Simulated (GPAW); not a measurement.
**BP: accuracy against cost in an optics calculation**

Aim: the cheapest settings that give the static response of BP within 1 % of the best run.

Program: GPAW 26.7.0. Level of theory: DFT, PBE, plane-wave PAW (GPAW data sets), scalar-relativistic, RPA, optical limit. Results are calculated unless marked as measured.

## (1) The starting structure

Symmetry: F-43m, No. 216, cubic system. The conventional cell has a = 4.538 Å, b = 4.538 Å, c = 4.538 Å, α = 90.00°, β = 90.00°, γ = 90.00°. Nearest to P lie 4 B at 1.97 Å. Nearest to B lie 4 P at 1.97 Å. Farther neighbours are not listed.

## (2) Ground state

The self-consistent density comes first; it also tells whether there is a gap, which decides the occupations and the need for a Drude term.

gs.py

```python
from ase import Atoms
from ase.dft.bandgap import bandgap
from gpaw import GPAW, PW, FermiDirac

atoms = Atoms(['P', 'B'],
              cell=[[0.000000000000, 2.269000000000, 2.269000000000],
                    [2.269000000000, 0.000000000000, 2.269000000000],
                    [2.269000000000, 2.269000000000, 0.000000000000]],
              scaled_positions=[[0.750000000000, 0.750000000000, 0.750000000000],
                                [0.000000000000, 0.000000000000, 0.000000000000]],
              pbc=[True, True, True])
atoms.calc = GPAW(mode=PW(500), xc='PBE', kpts={'size': (8, 8, 8), 'gamma': True},
                  occupations=FermiDirac(0.05), maxiter=150, txt='gs.txt')
print('energy (eV)', atoms.get_potential_energy())
print('Fermi level (eV)', atoms.calc.get_fermi_level())
print('valence electrons', atoms.calc.get_number_of_electrons())
print('gap (eV)', bandgap(atoms.calc, output=None)[0])
print('direct gap (eV)', bandgap(atoms.calc, direct=True, output=None)[0])
atoms.calc.write('gs.gpw')
```

Run with:

```bash
$ OMP_NUM_THREADS=1 python gs.py
```

Numbers of over 12 decimals in the logs are rounded to 6 here.

The log of the run:

```text
__  _  _
 | _ |_)|_||  |
 |__||  | ||/\| - 26.7.0

Versions:
  Python: 3.12.14
  ASE:    3.29.0
  Numpy:  2.5.5
  Scipy:  1.18.1
  Libxc:  7.0.0

Input parameters:
  mode=PW(ecut=500.0),
  kpts=MonkhorstPack(size=(8, 8, 8), gamma=True),
  maxiter=150,
  occupations=Occupations(name='fermi-dirac', width=0.05, fixmagmom=False),
  xc=XC(name='PBE')

Diagonalizing LCAO Hamiltonian
Converting LCAO to pw mode

[...]
|          6 |        11.617 |     0.000 |
|          7 |        15.608 |     0.000 |

Gap: 1.276 eV
Transition (v -> c):
  (s=0, k=0, n=3, [0.00, 0.00, 0.00]) -> (s=0, k=12, n=4, [0.38, 0.38, 0.00])
Direct/indirect transitions are different
Direct gap: 3.405 eV
Transition at: (s=0, k=0, n=3, [0.00, 0.00, 0.00])

--- standard output ---
energy (eV) -12.879977
Fermi level (eV) 8.828232
valence electrons 8.0
gap (eV) 1.275588
direct gap (eV) 3.405497
[key lines of the parts left out:]
Converged in 8 steps
Free energy:     -12.879977
dipole moment: (-3.344662, -3.344662, -3.344662)  # |e|*Ang
```

The job ended after 3.6 s (1 thread of Arm Neoverse V2, shared host; peak memory 0.12 GiB).

There is a gap, 1.28 eV on this mesh (points off the mesh can give less), so no carriers' term is needed.

## (3) Bands for the response

At the fixed density, many empty bands are solved on the mesh of the response, since the spectrum sums over them.

nscf.py

```python
from ase.dft.bandgap import bandgap
from gpaw import GPAW, FermiDirac

calc = GPAW('gs.gpw').fixed_density(kpts={'size': (13, 13, 13), 'gamma': True}, nbands=31, convergence={'bands': 25},
                                    occupations=FermiDirac(0.001), txt='nscf.txt')
print('gap (eV)', bandgap(calc, output=None)[0])
print('direct gap (eV)', bandgap(calc, direct=True, output=None)[0])
print('top band over the Fermi level (eV)', min(calc.get_eigenvalues(kpt=k)[24] for k in range(len(calc.get_ibz_k_points()))) - calc.get_fermi_level())
calc.write('full.gpw', mode='all')
```

Run with:

```bash
$ OMP_NUM_THREADS=1 python nscf.py
```

The log of the run:

```text
Diagonalizing LCAO Hamiltonian
Converting LCAO to pw mode
convergence criteria:
- Maximum integral of absolute [eigenst]ate change: 4e-08 eV^2 / valence electron
maximum number of iterations: 150

SCF iterations
|iter     |      energy | eigst |  dens |
|iter:   1||             | +3.50 |       |
|iter:   2||             | +1.78 |       |
|iter:   3||             | -0.38 |       |
[...]
|iter:   8||             | -6.53 |       |
|iter:   9||             | -7.24 |       |
|iter:  10||             | -7.81c|       |
SCF steps: 10
  __  _  _
 | _ |_)|_||  |
 |__||  | ||/\| - 26.7.0

Versions:
  Python: 3.12.14
  ASE:    3.29.0
  Numpy:  2.5.5
  Scipy:  1.18.1
  Libxc:  7.0.0

Input parameters:
  mode=PW(ecut=500.0),
  convergence={'bands': 25},
  gpts=array([18, 18, 18]),
  kpts=MonkhorstPack(size=(13, 13, 13), gamma=True),
  maxiter=150,
  nbands=31,
  occupations=Occupations(name='fermi-dirac', width=0.001, fixmagmom=False),
  parallel={},
  xc=XC(name='PBE')

--- standard output ---
gap (eV) 1.260535
direct gap (eV) 3.405497
top band over the Fermi level (eV) 39.177251
```

Elapsed: 28 s, on 1 thread; peak memory 0.16 GiB.

## (4) Dielectric function, RPA

Transitions between filled and empty bands, summed over the zone, give the optical response, so mesh, band count and broadening shape it.

The induced potential is part of this response.

df.py

```python
from gpaw.response.df import DielectricFunction

df = DielectricFunction('full.gpw', frequencies={'type': 'nonlinear', 'domega0': 0.03, 'omega2': 8},
                        ecut=60,
                        eta=0.15,
                        nbands=25,
                        txt='df.txt')
for direction in ['x']:
    df.get_dielectric_function(xc='RPA', direction=direction, filename=f'df_{direction}.csv')
```

Run with:

```bash
$ OMP_NUM_THREADS=1 python df.py
```

The log of the run:

```text
Using integrator: PointIntegrator
NonLinearFrequencyDescriptor(from 0.000 to 63.145 eV, 494 points)
Nonperiodic BCs:  [False False False]
Using integrator: PointIntegrator
NonLinearFrequencyDescriptor(from 0.000 to 63.145 eV, 494 points)
Nonperiodic BCs:  [False False False]

Calculating chi0 body with:
    Ground state adapter containing:
    Number of spins: 1
    Number of kpoints: 2197
    Number of irreducible kpoints: 84
    Number of completely occupied states: 4
    Number of partially occupied states: 4

    Linear response parametrization:
    q_c: [0.0, 0.0, 0.0]
[...]
Calculating chi0 optical extensions with:
    Ground state adapter containing:
    Number of spins: 1
    Number of kpoints: 2197
    Number of irreducible kpoints: 84
    Number of completely occupied states: 4
    Number of partially occupied states: 4

    Linear response parametrization:
    Number of frequency points: 494
    Planewave cutoff: 60.0
    Number of bands: 25
    Number of planewaves: 27
    Broadening (eta): 0.15
Integrating chi0 head and wings.

Symmetries of q_c:
    Direct symmetries (Uq -> q): 24
    Indirect symmetries (TUq -> q): 24
In total 48 allowed symmetries.

84 groups of equivalent kpoints. 96.176604% reduction.

Integral kind: spectral function wings
```

Elapsed: 3.9 s, on 1 thread; peak memory 0.21 GiB.

The Im ε, E ∥ x has structure finer than the step of the table below, so its rows give means over 0.5 eV, whole bins alone (the curve runs from 0 to 15.0 eV). Peaks (eV: height): 5.77: 29.0, 6.66: 23.9.

Values under the direct gap are tails of Lorentzian lines. The Im ε, E ∥ x by photon energy; means over each step:

```csv
photon energy (eV),"Im ε, E ∥ x"
0.5,0.0343
1.0,0.0726
1.5,0.120
2.0,0.188
2.5,0.304
3.0,0.603
3.5,2.11
4.0,4.71
4.5,7.05
5.0,10.1
5.5,21.0
6.0,21.8
6.5,20.9
7.0,14.9
7.5,8.52
8.0,5.59
8.5,5.37
9.0,6.14
9.5,4.82
10.0,3.24
10.5,2.07
11.0,2.16
11.5,2.23
12.0,2.24
12.5,1.63
13.0,1.29
13.5,1.16
14.0,1.12
14.5,1.02
```

## (5) K-mesh of the sum at mesh points

A plain sum over mesh points converges slowly, because sharp features of the joint density of states are sampled at few places.

Changes to df.py since step 4:

```diff
@@ -5,3 +5,3 @@
                         eta=0.15,
-                        nbands=25,
+                        nbands=19,
                         txt='df.txt')
```

Each run of this series follows a band step on its own mesh, and only the first axis is run.

```csv
k-mesh of the sum at mesh points,"electronic dielectric constant ε∞, mean over x, y and z (by symmetry where fewer were run)",against the last (%),curve against the last (%),time,memory (GiB)
5×5×5,10.99,+24.44,62.2,4.9 s,0.2
7×7×7,9.4,+6.46,41.1,7.4 s,0.2
9×9×9,8.965,+1.54,33.7,11 s,0.2
13×13×13,8.829,+0.00,0.0,32 s,0.21
```

The curve's departure is the area between Im ε of a run and of the last, over the area under the last, as far as both reach. Times are for 1 thread of Arm Neoverse V2, shared host, the bands' step included.

The Im ε has structure finer than the step of the table below, so its rows give means over 0.5 eV, whole bins alone (the curve runs from 0 to 15.0 eV). Peaks (eV: height): 5×5×5 5.77: 66.2; 9×9×9 5.77: 36.7, 7.91: 15.1; 13×13×13 5.77: 29.0, 6.66: 23.9.

The runs together. The Im ε by photon energy; means over each step:

```csv
photon energy (eV),5×5×5,9×9×9,13×13×13
0.5,0.0523,0.0357,0.0343
1.0,0.112,0.0758,0.0726
1.5,0.191,0.126,0.120
2.0,0.314,0.198,0.188
2.5,0.573,0.325,0.304
3.0,1.88,0.718,0.603
3.5,5.76,2.06,2.11
4.0,4.52,4.97,4.71
4.5,10.1,7.78,7.05
5.0,17.9,11.3,10.1
5.5,42.0,25.4,21.0
6.0,36.4,23.3,21.8
6.5,16.9,10.5,20.9
7.0,3.90,9.40,14.9
7.5,2.69,13.1,8.52
8.0,2.63,13.6,5.59
8.5,2.71,6.71,5.37
9.0,4.14,3.35,6.14
9.5,3.73,2.37,4.82
10.0,2.67,2.53,3.24
10.5,3.83,2.43,2.07
11.0,4.82,2.70,2.16
11.5,4.88,2.52,2.23
12.0,2.38,2.47,2.24
12.5,2.14,1.51,1.63
13.0,1.06,1.27,1.29
13.5,0.736,1.32,1.16
14.0,0.674,1.11,1.12
14.5,0.757,0.885,1.02
```

The last two runs still differ by 1.5 %, so the k-mesh of the sum at mesh points isn't converged to 1 % within this series. The curve still moves by 34 % between the last two runs.

## (6) Number of bands

Each empty band adds transitions at higher energy and a little to the static response.

Changes to df.py since step 5:

```diff
@@ -5,3 +5,3 @@
                         eta=0.15,
-                        nbands=19,
+                        nbands=6,
                         txt='df.txt')
```

The other runs of the series differ from it in this setting alone.

```csv
number of bands,"electronic dielectric constant ε∞, mean over x, y and z (by symmetry where fewer were run)",against the last (%),main peak (eV),time,memory (GiB)
6 bands,7.788,-11.79,5.78,31 s,0.2
7 bands,8.499,-3.74,5.78,31 s,0.2
10 bands,8.777,-0.59,5.78,31 s,0.2
17 bands,8.815,-0.17,5.78,32 s,0.21
25 bands,8.829,+0.00,5.78,32 s,0.21
```

Times are for 1 thread of Arm Neoverse V2, shared host, the bands' step included.

The runs together. The Im ε by photon energy; read off at these points:

```csv
photon energy (eV),6 bands,10 bands,25 bands
0.00,0,0,0
0.20,0.0123,0.0134,0.0134
0.40,0.0248,0.0270,0.0271
0.60,0.0378,0.0411,0.0413
0.80,0.0514,0.0559,0.0562
1.00,0.0660,0.0719,0.0722
1.20,0.0820,0.0892,0.0897
1.40,0.0997,0.109,0.109
1.60,0.120,0.130,0.131
1.80,0.143,0.156,0.156
2.00,0.171,0.186,0.187
2.20,0.204,0.222,0.224
2.40,0.246,0.269,0.270
2.60,0.302,0.330,0.332
2.80,0.380,0.418,0.420
3.00,0.504,0.559,0.562
3.20,0.751,0.855,0.859
3.40,1.31,1.52,1.53
3.60,2.25,2.45,2.46
3.80,4.14,4.56,4.58
4.00,4.14,4.61,4.63
4.20,4.51,4.81,4.83
4.40,4.97,5.59,5.62
4.60,7.42,8.53,8.59
4.80,8.14,8.86,8.91
5.00,9.06,9.43,9.48
5.20,12.0,12.5,12.6
5.40,16.2,17.2,17.4
5.60,23.8,24.3,24.5
5.77,28.5,28.8,29.0
5.80,28.4,28.7,28.8
6.00,20.2,20.5,20.6
```

From 10 bands on, the result stays within 1 % of the last run, at 96 % of its time.

## (7) Local-field cutoff

This series holds local fields. The dielectric matrix grows with this cutoff, and its cost grows faster.

df.py

```python
from gpaw.response.df import DielectricFunction

df = DielectricFunction('full.gpw', frequencies={'type': 'nonlinear', 'domega0': 0.03, 'omega2': 8},
                        ecut=10,
                        eta=0.15,
                        nbands=25,
                        txt='df.txt')
for direction in ['x']:
    df.get_dielectric_function(xc='RPA', direction=direction, filename=f'df_{direction}.csv')
```

The other runs of the series differ from it in this setting alone.

```csv
local-field cutoff,"electronic dielectric constant ε∞, mean over x, y and z (by symmetry where fewer were run)",against the last (%),main peak (eV),curve against the last (%),time,memory (GiB)
10 eV,9.431,+9.91,5.74,13.7,32 s,0.2
20 eV,9.431,+9.91,5.74,13.7,32 s,0.2
40 eV,8.952,+4.34,5.76,7.6,32 s,0.2
60 eV,8.829,+2.91,5.78,4.7,32 s,0.21
100 eV,8.596,+0.18,5.79,0.3,33 s,0.27
150 eV,8.58,+0.00,5.79,0.0,35 s,0.48
```

Times are for 1 thread of Arm Neoverse V2, shared host, the bands' step included.

The Im ε has structure finer than the step of the table below, so its rows give means over 0.5 eV, whole bins alone (the curve runs from 0 to 15.0 eV). Peaks (eV: height): 10 eV 5.77: 32.6, 6.60: 25.5; 60 eV 5.77: 29.0, 6.66: 23.9; 150 eV 5.82: 27.3, 6.66: 23.7.

The runs together. Im ε against photon energy; means over each step:

```csv
photon energy (eV),10 eV,60 eV,150 eV
0.5,0.0379,0.0343,0.0325
1.0,0.0804,0.0726,0.0688
1.5,0.134,0.120,0.114
2.0,0.209,0.188,0.178
2.5,0.337,0.304,0.286
3.0,0.669,0.603,0.564
3.5,2.33,2.11,1.96
4.0,5.23,4.71,4.37
4.5,8.00,7.05,6.47
5.0,11.8,10.1,9.30
5.5,24.9,21.0,19.3
6.0,23.8,21.8,21.0
6.5,22.7,20.9,20.3
7.0,14.6,14.9,15.3
7.5,8.21,8.52,8.86
8.0,5.66,5.59,5.68
8.5,5.79,5.37,5.34
9.0,6.12,6.14,6.22
9.5,4.58,4.82,5.05
10.0,3.02,3.24,3.43
10.5,2.01,2.07,2.15
11.0,2.18,2.16,2.19
11.5,2.21,2.23,2.28
12.0,2.13,2.24,2.32
12.5,1.48,1.63,1.72
13.0,1.22,1.29,1.34
13.5,1.11,1.16,1.21
14.0,1.05,1.12,1.15
14.5,0.943,1.02,1.05
```

From 100 eV on, the result stays within 1 % of the last run, at 94 % of its time. The whole curve is within 5 % from 60 eV on. The first 2 runs hold no local fields at all, since the cutoff lies under the shortest reciprocal vector.

## (8) Results

* k-mesh of the sum at mesh points: not converged (8.829, 32 s)
* number of bands: 10 bands (8.777, 31 s)
* local-field cutoff: 100 eV (8.596, 33 s)

In words: Settings that hold the static response within 1 %: number of bands: 10 bands; local-field cutoff: 100 eV. Not converged here: k-mesh of the sum at mesh points. The static response is most sensitive to the k-mesh of the sum at mesh points, where the cheapest run is off by 24.4 %. For the whole curve within 5 %: local-field cutoff: 60 eV. Converging each setting alone doesn't prove that they hold together. Convergence concerns the numerics only. Excitons and phonon-assisted transitions are missing; PBE gaps are as a rule too small, which pulls the onset down and ε∞ up. The sum runs over mesh points, so small or evenly spaced maxima can still be ripples of the mesh.

[Machine, clock and banner lines and Python warnings are left out of the logs.]

[Logs are printed without paths, hosts, clocks, repeated set-up lines and the standing remarks that a program may print on its own settings, such as how far it seeks lower states.]

[Hosts, paths, dates, database ids (printed as entryN), source tags and the programs' standing remarks are cut or masked in the printed files.]
